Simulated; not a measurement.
## RbScS2: optical spectrum from first principles

Aim: the dielectric function of RbScS2, and the optical constants that follow from it.

Main program and level: unnamed code; DFT, PBE, plane-wave PAW, default files, scalar-relativistic, independent-particle optical response without local fields.

Most raw output is cut from this account.

### Step 1. The starting structure

Symmetry: R-3m, No. 166, trigonal system. The conventional cell has a = 3.830 Å, b = 3.830 Å, c = 22.656 Å, α = 90.00°, β = 90.00°, γ = 120.00°. Nearest to Rb lie 6 S at 3.25 Å. Nearest to Sc lie 6 S at 2.61 Å. Nearest to S lie 3 Sc at 2.61 Å and 3 Rb at 3.25 Å. Farther neighbours and most contacts between anions are not listed.

As a file:

```cif
data_structure
_symmetry_space_group_name_H-M 'R-3m:H'
_symmetry_Int_Tables_number 166
_cell_length_a 3.8299
_cell_length_b 3.8299
_cell_length_c 22.6560
_cell_angle_alpha 90.000
_cell_angle_beta 90.000
_cell_angle_gamma 120.000
_cell_volume 287.80
loop_
_atom_site_label
_atom_site_type_symbol
_atom_site_symmetry_multiplicity
_atom_site_Wyckoff_symbol
_atom_site_fract_x
_atom_site_fract_y
_atom_site_fract_z
_atom_site_occupancy
Rb1 Rb 3 a 0.00000 0.00000 0.00000 1
Sc1 Sc 3 b 0.66667 0.33333 0.83333 1
S1 S 6 c 0.00000 0.00000 0.77189 1
```

### Step 2. Ground state and bands

The self-consistent density comes first; it also tells whether there is a gap, which decides the occupations and the need for a Drude term.

This step: DFT, PBE, plane-wave PAW, default files, scalar-relativistic, ground state.

The input, input.yaml:

```yaml
crystal:
  lattice:
    - [1.91495, 1.105596898, 7.552]
    - [-1.91495, 1.105596898, 7.552]
    - [0.0, -2.211193796, 7.552]
  atoms:
    - { symbol: Rb, position: [0.0, 0.0, 0.0] }
    - { symbol: Sc, position: [0.5, 0.5, 0.5] }
    - { symbol: S, position: [0.77189, 0.77189, 0.77189] }
    - { symbol: S, position: [0.22811, 0.22811, 0.22811] }
kpoints:
  mp_grid: { grid: [7, 7, 7] }
  band_path:
    path:
      - [[0.0, 0.0, 0.0], [0.5, 0.0, 0.0], [0.5, 0.1809549, -0.1809549]]
      - [[0.8190451, 0.5, 0.1809549], [0.5, 0.5, 0.5], [0.0, 0.0, 0.0], [0.34047745, 0.0, -0.34047745]]
      - [[0.65952255, 0.34047745, 0.0], [0.5, 0.5, 0.0], [0.65952255, 0.65952255, 0.1809549], [0.5, 0.5, 0.5]]
      - [[0.5, 0.0, 0.0], [0.8190451, 0.34047745, 0.34047745]]
    npoints: 6
scf:
  occupations: { method: fermi_dirac, width: 0.05 }
  n_extra_bands: 8
hamiltonian:
  xc: pbe
  pseudopotentials: { kind: paw }
output:
  forces: true
  stress: true
  populations: true
  write_bands: true
  write_density: true
  write_potential: true
  elf: true
  volumetric_format: npy
```

Started as:

```sh
> dft run input.yaml --threads 4 --pin off --max-ram 8192MiB --backend cpu --events-out ev --progress --plain --runs-dir out
```

Elapsed: 1.9 s, on 4 threads of Intel Xeon Platinum 8488C (Sapphire Rapids), shared host; peak memory 0.52 GiB; 6.7 s of CPU time.

Numbers from this step:

| Property | Result |
| --- | --- |
| free energy | -7214.1837 eV |
| Fermi energy | 7.339 eV |
| gap by band count | 1.775 eV |
| electrons | 32 |
| symmetry operations | 12 |
| pressure | 1.403 GPa |
| volume | 95.93 Å³ |
| gap on the path | 1.734 eV |
| least direct gap on the path | 2.483 eV |

There is a gap, 1.73 eV on the path, so no carriers' term is needed. The cell is left with a pressure of 1.4 GPa and forces up to 0.02 eV/Å, as it stands unrelaxed at this level.

Electronic bands along the path, in eV, zero at the Fermi level; v1 is the highest filled band, c1 the lowest empty one:

```
    point     v4     v3     v2     v1    c1    c2    c3    c4
        Γ  -2.62  -1.22  -0.88  -0.88  1.61  1.61  1.70  2.72
  halfway  -2.70  -2.49  -1.56  -1.39  1.41  2.27  2.42  3.01
        L  -2.37  -2.37  -2.33  -2.02  1.18  2.55  2.60  3.18
  halfway  -2.80  -2.61  -2.23  -2.22  1.66  2.48  2.48  3.39
       B1  -3.46  -2.54  -2.31  -2.28  1.84  2.41  2.46  3.57
jump to B  -3.46  -2.54  -2.31  -2.28  1.84  2.41  2.46  3.57
  halfway  -2.54  -2.51  -1.85  -1.44  1.73  1.80  2.58  3.12
        Z  -2.59  -2.12  -0.97  -0.97  1.62  1.62  2.09  2.93
  halfway  -2.60  -1.65  -0.92  -0.92  1.61  1.61  1.93  2.84
        Γ  -2.62  -1.22  -0.88  -0.88  1.61  1.61  1.70  2.72
  halfway  -2.91  -2.57  -1.99  -1.51  1.80  2.04  2.60  3.08
        X  -3.46  -2.55  -2.34  -2.26  1.85  2.42  2.46  3.52
jump to Q  -3.46  -2.55  -2.34  -2.26  1.85  2.42  2.46  3.52
  halfway  -2.87  -2.49  -2.30  -2.07  1.35  2.49  2.52  3.60
        F  -2.70  -2.46  -1.91  -1.89  0.86  2.54  2.60  3.65
  halfway  -2.68  -2.46  -1.91  -1.90  0.87  2.54  2.60  3.62
       P1  -2.63  -2.45  -1.94  -1.92  0.92  2.53  2.60  3.55
  halfway  -2.51  -2.36  -1.51  -1.41  1.28  2.25  2.44  2.95
        Z  -2.59  -2.12  -0.97  -0.97  1.62  1.62  2.09  2.93
jump to L  -2.37  -2.37  -2.33  -2.02  1.18  2.55  2.60  3.18
  halfway  -2.49  -2.40  -2.15  -1.98  1.09  2.54  2.60  3.31
        P  -2.63  -2.45  -1.94  -1.92  0.92  2.53  2.60  3.55
```

Electrostatic potential energy in the ac plane of the conventional cell at fractional y = 0.000, with atoms of Rb and Sc and S within 0.2 Å of it. With pseudopotentials it is smooth inside the atoms' cores, unlike the true potential.

Ten even steps from '0' (-35 eV) to '9' (11 eV), each cell a mean:
```
11378999998521
99999999999999
99999999999999
99999888889999
56789888899875
21279999998512
78899999999987
99998888889999
99999888889999
99999999999999
88999999999988
01368999997520
12478999998632
99999999999999
99999999999999
99998888889999
99999888889999
56899999999876
21279999998511
77899888889987
99999888899999
99999999999999
88999999999988
00268999987410
```

ELF in the ac plane of the conventional cell at fractional y = 0.000, with atoms of Rb and Sc and S within 0.2 Å of it. It is the smooth field of the valence electrons, not physical close to the nuclei.

Values, 24 rows by 14 columns, each cell a mean:
```
0.63 0.72 0.78 0.66 0.39 0.15 0.06 0.05 0.07 0.22 0.52 0.73 0.78 0.68
0.23 0.20 0.15 0.15 0.26 0.42 0.55 0.58 0.50 0.35 0.19 0.13 0.16 0.21
0.03 0.05 0.14 0.35 0.58 0.72 0.78 0.79 0.76 0.68 0.49 0.24 0.09 0.04
0.21 0.19 0.17 0.16 0.18 0.22 0.24 0.25 0.24 0.21 0.17 0.15 0.18 0.21
0.69 0.73 0.74 0.63 0.40 0.19 0.07 0.05 0.11 0.27 0.51 0.68 0.74 0.71
0.29 0.51 0.78 0.84 0.74 0.48 0.17 0.10 0.28 0.61 0.81 0.84 0.70 0.40
0.81 0.78 0.69 0.52 0.32 0.16 0.08 0.07 0.09 0.21 0.41 0.60 0.74 0.80
0.18 0.13 0.09 0.11 0.26 0.43 0.56 0.60 0.52 0.36 0.16 0.07 0.10 0.16
0.01 0.01 0.02 0.08 0.19 0.31 0.39 0.41 0.37 0.27 0.13 0.05 0.02 0.01
0.03 0.05 0.10 0.19 0.29 0.35 0.38 0.39 0.37 0.33 0.25 0.15 0.08 0.04
0.09 0.09 0.15 0.34 0.58 0.71 0.75 0.76 0.74 0.67 0.48 0.26 0.13 0.10
0.42 0.55 0.54 0.26 0.16 0.28 0.37 0.39 0.34 0.23 0.17 0.40 0.57 0.49
0.46 0.51 0.44 0.24 0.24 0.38 0.47 0.49 0.45 0.32 0.19 0.31 0.49 0.49
0.06 0.08 0.17 0.38 0.59 0.70 0.74 0.75 0.74 0.68 0.51 0.27 0.11 0.06
0.03 0.04 0.07 0.14 0.20 0.25 0.27 0.28 0.27 0.23 0.18 0.11 0.06 0.03
0.01 0.01 0.02 0.09 0.25 0.41 0.50 0.53 0.47 0.35 0.18 0.06 0.02 0.01
0.30 0.24 0.14 0.10 0.18 0.34 0.46 0.49 0.42 0.28 0.14 0.11 0.18 0.27
0.81 0.81 0.78 0.64 0.43 0.21 0.08 0.06 0.13 0.30 0.53 0.71 0.79 0.81
0.26 0.51 0.78 0.84 0.74 0.47 0.17 0.09 0.28 0.60 0.81 0.84 0.69 0.38
0.69 0.69 0.64 0.51 0.30 0.14 0.06 0.05 0.08 0.18 0.39 0.58 0.67 0.70
0.13 0.12 0.13 0.17 0.26 0.32 0.36 0.36 0.34 0.30 0.22 0.15 0.12 0.13
0.02 0.04 0.13 0.33 0.58 0.73 0.80 0.81 0.77 0.68 0.48 0.24 0.09 0.03
0.37 0.33 0.24 0.16 0.18 0.31 0.43 0.47 0.39 0.26 0.17 0.20 0.28 0.35
0.49 0.66 0.81 0.75 0.49 0.18 0.04 0.03 0.08 0.30 0.63 0.80 0.76 0.57
```

### Step 3. Spectrum

With the density converged, the vertical transitions are summed over the zone.

This step: DFT, PBE, plane-wave PAW, default files, scalar-relativistic, independent-particle optical response without local fields.

input.yaml, the sections that differ from step 2:

```yaml
kpoints:
  mp_grid: { grid: [7, 7, 7] }
scf:
  occupations: { method: fixed }
output:
  optics:
    e_range: [0, 22]
    de: 0.05
    sigma: 0.15
    nscf_kmesh: { grid: [10, 10, 10] }
    bands: { spectra_wanted_up_to: 22 }
# crystal, hamiltonian: as in step 2
```

Run time: 32 s. Hardware: 4 threads; peak memory 2 GiB.

Read-outs, printed or worked out from the files:

| Item | Value |
| --- | --- |
| electronic dielectric constant ε∞, mean over x, y and z (by symmetry where fewer were run) | 6.375 |
| absorption onset, first axis (α over 10⁴ cm⁻¹, or the direct gap if that lies higher) | 2.483 eV |
| main peak of Im epsilon, first axis | 2.935 eV |
| photocurrent from vertical transitions in a film 500 nm thick on a perfect mirror (two passes), AM1.5G, no front reflection, all carriers collected | 6.413 mA/cm² |
| least direct gap on the mesh | 2.483 eV |
| bands summed | 66 |
| spectra valid up to | 29.32 eV |
| program's estimate of the k-sum error in Im epsilon | 0.15 % |
| electrons in the f-sum | 25.78 |

The Im ε has structure finer than the step of the table below, so its rows give means over 0.5 eV, whole bins alone (the curve runs from 0 to 22 eV). Peaks (eV: height): E ∥ x or y 2.95: 11.1, 4.65: 8.44, 7.50: 5.18; E ∥ z 4.75: 9.06, 7.60: 7.20, 18.50: 2.04.

Im ε against photon energy; means over each step:

```
photon energy (eV)  E ∥ x or y   E ∥ z
               1.5           0       0
               2.0     0.00173  1.8e-4
               2.5        2.83   0.925
               3.0        10.0    4.07
               3.5        4.61    3.66
               4.0        4.43    3.60
               4.5        7.71    6.17
               5.0        7.07    7.15
               5.5        6.69    5.75
               6.0        5.78    4.55
               6.5        2.86    4.43
               7.0        2.44    4.87
               7.5        4.73    6.82
               8.0        3.00    5.94
               8.5        2.92    3.77
               9.0        3.17    3.14
               9.5        3.00    2.83
              10.0        2.67    2.66
              10.5        2.22    2.37
              11.0        2.26    2.39
              11.5        2.12    2.12
              12.0        2.05    1.92
              12.5        1.92    1.69
              13.0        1.75    1.35
              13.5        1.24    1.17
              14.0        1.43   0.903
              14.5        1.69    1.11
              15.0        1.81   0.956
              15.5        1.43   0.772
              16.0        1.34   0.690
              16.5        1.37   0.920
              17.0        1.16    1.17
              17.5        1.26    1.33
              18.0        1.17    1.36
              18.5        1.12    1.91
              19.0       0.757    1.37
              19.5       0.503   0.696
              20.0       0.496   0.633
              20.5       0.486   0.665
              21.0       0.483   0.621
              21.5       0.599   0.466
```

Re ε against photon energy:

```
photon energy (eV)  E ∥ x or y    E ∥ z
               0.0        6.67     5.79
               0.5        6.75     5.84
               1.0        7.02     6.00
               1.5        7.57     6.31
               2.0        8.78     6.95
               2.5        13.5     9.03
               3.0        6.64     7.68
               3.5        3.43     6.33
               4.0        6.68     6.48
               4.5        5.75     8.49
               5.0        2.06     2.70
               5.5        1.58     3.23
               6.0       0.261     2.08
               6.5      -0.593     2.54
               7.0        1.91     3.22
               7.5        1.44     2.17
               8.0      -0.142   -0.922
               8.5        1.02    -1.32
               9.0       0.818   -0.357
               9.5       0.630    0.101
              10.0      -0.115   -0.218
              10.5       0.237   -0.283
              11.0       0.396    0.251
              11.5       0.120   -0.409
              12.0       0.351   -0.211
              12.5       0.165   -0.483
              13.0     -0.0842   -0.360
              13.5       0.181   -0.141
              14.0       0.506   0.0103
              14.5       0.623    0.244
              15.0       0.157    0.143
              15.5     -0.0797    0.284
              16.0       0.358    0.510
              16.5      -0.108    0.961
              17.0       0.300    0.770
              17.5      0.0196    0.500
              18.0      0.0424    0.792
              18.5      -0.194    0.202
              19.0      -0.328   -0.410
              19.5     -0.0160   -0.315
              20.0       0.144   0.0199
              20.5       0.253    0.175
              21.0       0.286  -0.0304
              21.5       0.380   0.0987
              22.0       0.235    0.185
```

The refractive index n and extinction k by photon energy:

```
photon energy (eV)  n, E ∥ x or y  k, E ∥ x or y  n, E ∥ z  k, E ∥ z
                 0           2.58              0      2.41         0
                 1           2.65              0      2.45         0
                 2           2.96              0      2.64         0
                 3           3.12           1.75      2.87     0.752
                 4           2.70          0.765      2.63     0.660
                 5           2.15           1.60      2.25      1.54
                 6           1.81           1.74      1.86      1.18
                 7           1.55          0.700      2.13      1.14
                 8           1.13           1.20      1.61      1.87
                 9           1.44           1.12      1.24      1.38
                10           1.13           1.18      1.10      1.19
                11           1.16          0.969      1.16      1.05
                12           1.10          0.932     0.927      1.03
                13          0.924          0.968     0.724     0.941
                14           1.03          0.743     0.654     0.646
                15           1.00          0.923     0.748     0.645
                16          0.922          0.702     0.826     0.416
                17          0.856          0.657      1.03     0.546
                18          0.777          0.749      1.08     0.608
                19          0.497          0.758     0.728     0.970
                20          0.576          0.434     0.580     0.563
                21          0.648          0.365     0.541     0.568
                22          0.663          0.452     0.566     0.367
```

The loss function −Im 1/ε at q → 0 has structure finer than the step of the table below, so its rows give means over 0.5 eV, whole bins alone (the curve runs from 0 to 22 eV). Peaks (eV: height): E ∥ x or y 6.60: 0.441, 13.50: 0.816, 19.55: 2.03; E ∥ z 14.05: 1.21, 15.50: 1.15, 19.70: 1.66, 21.60: 2.09.

Loss function −Im 1/ε at q → 0 against energy loss; means over each step:

```
energy loss (eV)  E ∥ x or y    E ∥ z
             2.0      1.7e-5   3.2e-6
             2.5      0.0126  0.00973
             3.0      0.0699   0.0540
             3.5       0.129   0.0677
             4.0      0.0731   0.0636
             4.5      0.0845   0.0595
             5.0       0.128    0.120
             5.5       0.142    0.140
             6.0       0.170    0.180
             6.5       0.347    0.166
             7.0       0.276    0.144
             7.5       0.186    0.131
             8.0       0.335    0.166
             8.5       0.310    0.248
             9.0       0.299    0.313
             9.5       0.325    0.352
            10.0       0.378    0.372
            10.5       0.445    0.420
            11.0       0.431    0.419
            11.5       0.470    0.459
            12.0       0.479    0.513
            12.5       0.518    0.563
            13.0       0.576    0.707
            13.5       0.768    0.846
            14.0       0.613     1.08
            14.5       0.525    0.849
            15.0       0.543     1.02
            15.5       0.706     1.11
            16.0       0.720    0.899
            16.5       0.740    0.549
            17.0       0.836    0.586
            17.5       0.791    0.627
            18.0       0.851    0.564
            18.5       0.868    0.501
            19.0        1.19    0.663
            19.5        1.95     1.26
            20.0        1.87     1.58
            20.5        1.65     1.44
            21.0        1.47     1.64
            21.5        1.19     2.04
```

(Part 1 of 2 ends here.)

[Logs are printed without paths, hosts, clocks, repeated set-up lines and the standing remarks that a program may print on its own settings, such as how far it seeks lower states.]

[Hosts, paths, dates, database ids (printed as entryN), source tags and the programs' standing remarks are cut or masked in the printed files.]
